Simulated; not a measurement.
# Optical spectrum of PbS (Galena), level by level, part 2 of 2

Aim: to see which settings the spectrum of PbS (Galena) depends on, and what each costs. The cell comes from an older database entry, whose edges can differ from later determinations, mostly by under a per cent.

DFT, PBE, plane-wave PAW, default files, scalar-relativistic, independent-particle optical response without local fields.

So far. Step 5 (Functional LDA): ε∞ goes from 17.9 to 20.7, the least direct gap goes from 0.358 to 0.232 eV, the onset goes from 0.567 to 0.437 eV and the main peak goes from 3.02 to 2.86 eV, at 1.7 times the base run's time. Step 6 (Functional r2SCAN): ε∞ goes from 17.9 to 14.5, the least direct gap goes from 0.358 to 0.611 eV, the onset goes from 0.567 to 0.839 eV and the main peak goes from 3.02 to 3.41 eV, at 2.4 times the base run's time.

The database entry behind the starting cell differs from later determinations by our own check (about 0.1 % short), so it need not match the best structure at ambient conditions.

In doubt: masses and optical values from hybrid runs of this build are listed as unsure, which bears on optical spectra.

### Step 7. Spin-orbit coupling

Spin-orbit coupling splits p, d and f bands, most on heavy atoms, and doubles the states to solve for.

This step: DFT, PBE, plane-wave PAW, default files, with spin-orbit coupling, independent-particle optical response without local fields.

input.yaml

```yaml
crystal:
  lattice:
    - [0.0, 2.96575, 2.96575]
    - [2.96575, 0.0, 2.96575]
    - [2.96575, 2.96575, 0.0]
  atoms:
    - { symbol: Pb, position: [0.0, 0.0, 0.0] }
    - { symbol: S, position: [0.5, 0.5, 0.5] }
kpoints:
  mp_grid: { grid: [7, 7, 7] }
scf:
  occupations: { method: fixed }
hamiltonian:
  xc: pbe
  pseudopotentials: { kind: paw_fr }
magnetization:
  noncollinear: true
  spin_orbit: true
output:
  optics:
    e_range: [0, 20]
    de: 0.05
    sigma: 0.1
    nscf_kmesh: { grid: [8, 8, 8] }
    bands: { spectra_wanted_up_to: 20 }
```

Launch:

```console
dft run input.yaml --threads 4 --pin off --max-ram 8192MiB --backend cpu --events-out ev --progress --plain --runs-dir out
```

Numbers of over 12 decimals in the logs are rounded to 6 here.

The program printed:

```text
[...]
Crystal: 2 atoms, lattice volume = 52.172 Å³
Basis set: ecut = 420 eV, 965 PW (Γ)
Bands: 28, of which v1, the nominal top of the filled ones, is band 20 counted from 1 (19 counted from 0)
[...]
k-points: 20 of 343
[...]
SCF 1 converged in 9 iterations: F = -12848.037325 eV  dr2 = 7.76e-13
[...]
SCF converged after 9 iterations
Magnetization: |M| = 0.0000 μB,  M = (+0.0000, +0.0000, +0.0000) μB
[...]
Free energy (F): -12848.037325 eV
[...]
Fermi energy:    8.055909 eV
[...]
(head of the table of spectra)
# eps_inf(xx yy zz) = 35.698387 35.698387 35.698387
# eps_inf_bands = all
# eps_inf_summed_bands(xx yy zz) = 35.629696 35.629696 35.629696
# eps_inf_completed(xx yy zz) = 35.698387 35.698387 35.698387
# k_sum = mesh_cells
# eps2_relative_error = 0.0016
# eps_inf_relative_error = 0.0074
# f_sum_n_eff(xx yy zz) = 16.926326 16.926326 16.926326 of n_electrons = 20.000000
# f_sum_n_eff_momentum_only(xx yy zz) = 13.467608 13.467608 13.467608
# n_bands = 70
# n_bands_set_by = photon_energy
# valid_up_to_ev = 25.715208
# evaluated_top_ev = 49.800000
# all_electron_strengths = true
# band_completion = completed
# lanczos_steps = 7
# wanted_up_to_ev = 20.000000
# change_inside_cells = 0.0006 (estimated)
```

Elapsed: 45 s, on 4 threads of Intel Xeon Platinum 8488C (Sapphire Rapids), shared host; peak memory 1.2 GiB; 2.9 min of CPU time.

Read-outs, printed or worked out from the files:

```
electronic dielectric constant ε∞, mean over x, y and z (by symmetry where fewer were run)                                                          : 35.70
absorption onset, first axis (α over 10⁴ cm⁻¹, or the direct gap if that lies higher)                                                               : 0.1447 eV
main peak of Im epsilon, first axis                                                                                                                 : 2.750 eV
centre of weight of the strongest loss peak in the window                                                                                           : 15.28 eV
photocurrent from vertical transitions in a film 500 nm thick on a perfect mirror (two passes), AM1.5G, no front reflection, all carriers collected : 68.85 mA/cm²
least direct gap on the mesh                                                                                                                        : 0.08998 eV
bands summed                                                                                                                                        : 70
spectra valid up to                                                                                                                                 : 25.72 eV
program's estimate of the k-sum error in Im epsilon                                                                                                 : 0.16 %
electrons in the f-sum                                                                                                                              : 16.93
```

The runs together. Table of Im ε by photon energy; read off at these points:

| photon energy (eV) | base run | spin-orbit coupling |
| --- | --- | --- |
| 0.00 | 0 | 0 |
| 0.50 | 1.33 | 8.57 |
| 1.00 | 2.75 | 9.99 |
| 1.50 | 5.49 | 15.4 |
| 2.00 | 10.8 | 16.9 |
| 2.50 | 22.5 | 28.2 |
| 2.75 | 30.4 | 32.7 |
| 3.00 | 37.6 | 27.3 |
| 3.50 | 19.2 | 13.7 |
| 4.00 | 12.6 | 9.22 |
| 4.50 | 8.28 | 7.62 |
| 5.00 | 5.37 | 5.56 |
| 5.50 | 4.01 | 4.33 |
| 6.00 | 3.03 | 3.22 |
| 6.50 | 2.63 | 2.58 |
| 7.00 | 3.26 | 2.71 |
| 7.50 | 2.65 | 3.39 |
| 8.00 | 2.51 | 2.92 |
| 8.50 | 4.27 | 3.78 |
| 9.00 | 2.75 | 3.32 |
| 9.50 | 2.79 | 2.52 |
| 10.00 | 2.39 | 2.05 |
| 10.50 | 2.05 | 2.13 |
| 11.00 | 1.83 | 1.75 |
| 11.50 | 1.69 | 1.66 |
| 12.00 | 1.48 | 1.70 |
| 12.50 | 1.21 | 1.13 |
| 13.00 | 0.837 | 0.858 |
| 13.50 | 0.580 | 0.674 |
| 14.00 | 0.515 | 0.547 |
| 14.50 | 0.431 | 0.450 |
| 15.00 | 0.388 | 0.404 |
| 15.50 | 0.365 | 0.380 |
| 16.00 | 0.322 | 0.360 |
| 16.50 | 0.276 | 0.334 |
| 17.00 | 0.238 | 0.378 |
| 17.50 | 0.266 | 0.372 |
| 18.00 | 0.405 | 0.405 |
| 18.50 | 0.547 | 0.498 |
| 19.00 | 0.667 | 0.562 |
| 19.50 | 0.599 | 0.670 |
| 20.00 | 0.514 | 0.833 |

ε∞ goes from 17.9 to 35.7, the least direct gap goes from 0.358 to 0.0900 eV, the onset goes from 0.567 to 0.145 eV and the main peak goes from 3.02 to 2.75 eV, at 12 times the base run's time.

### Step 8. Cost and result

Times are for 4 threads of Intel Xeon Platinum 8488C (Sapphire Rapids), shared host. The runs compared:

| no. | run | electronic dielectric constant ε∞, mean over x, y and z (by symmetry where fewer were run) | least direct gap on the mesh (eV) | time | memory (GiB) |
| --- | --- | --- | --- | --- | --- |
| 1 | spectrum | 17.87 | 0.3578 | 3.7 s | 0.68 |
| 2 | base functional on a coarse mesh, 7×7×7 (k not converged) | 15.93 | 0.9518 | 1.1 s | 0.38 |
| 3 | hybrid HSE06 (k not converged) | 11.99 | 1.306 | 3.5 min | 1.3 |
| 4 | functional LDA | 20.72 | 0.2316 | 6.2 s | 0.67 |
| 5 | functional r2SCAN | 14.49 | 0.6107 | 8.8 s | 0.81 |
| 6 | spin-orbit coupling | 35.70 | 0.08998 | 45 s | 1.2 |

### Step 9. What came out

```json
{"electronic dielectric constant ε∞, mean over x, y and z (by symmetry where fewer were run) (independent particles)": "17.9", "absorption onset, first axis (α over 10⁴ cm⁻¹, or the direct gap if that lies higher)": "0.567 eV", "main peak of Im epsilon, first axis": "3.02 eV", "centre of weight of the strongest loss peak in the window, first axis": "15.4 eV", "photocurrent from vertical transitions in a film 500 nm thick on a perfect mirror (two passes), AM1.5G, no front reflection, all carriers collected": "62.9 mA/cm²"}
```

In words: ε∞ moves most in “spin-orbit coupling” (+100 %), “hybrid HSE06, against base functional on a coarse mesh, 7×7×7” (-25 %) and “functional r2SCAN” (-19 %). The absorption coefficient passes 10⁴ cm⁻¹ at 0.57 eV, in the infrared, so it absorbs across the visible. Across the runs of step 8 the electronic dielectric constant ε∞, mean over x, y and z (by symmetry where fewer were run) runs from 12.0 (hybrid HSE06 (k not converged)) to 35.7 (spin-orbit coupling), while the wall time spans a factor of 191. Excitons and phonon-assisted transitions are missing, and so are local fields; PBE gaps are as a rule too small, which pulls the onset down and ε∞ up, while the missing spin-orbit coupling works the other way with such heavy atoms. In the base run ε includes the program's bounded estimate of what the bands above those summed add. Spin-orbit coupling is left out of the base run although heavy atoms are present.

[Logs are printed without paths, hosts, clocks, repeated set-up lines and the standing remarks that a program may print on its own settings, such as how far it seeks lower states.]

[Hosts, paths, dates, database ids (printed as entryN), source tags and the programs' standing remarks are cut or masked in the printed files.]
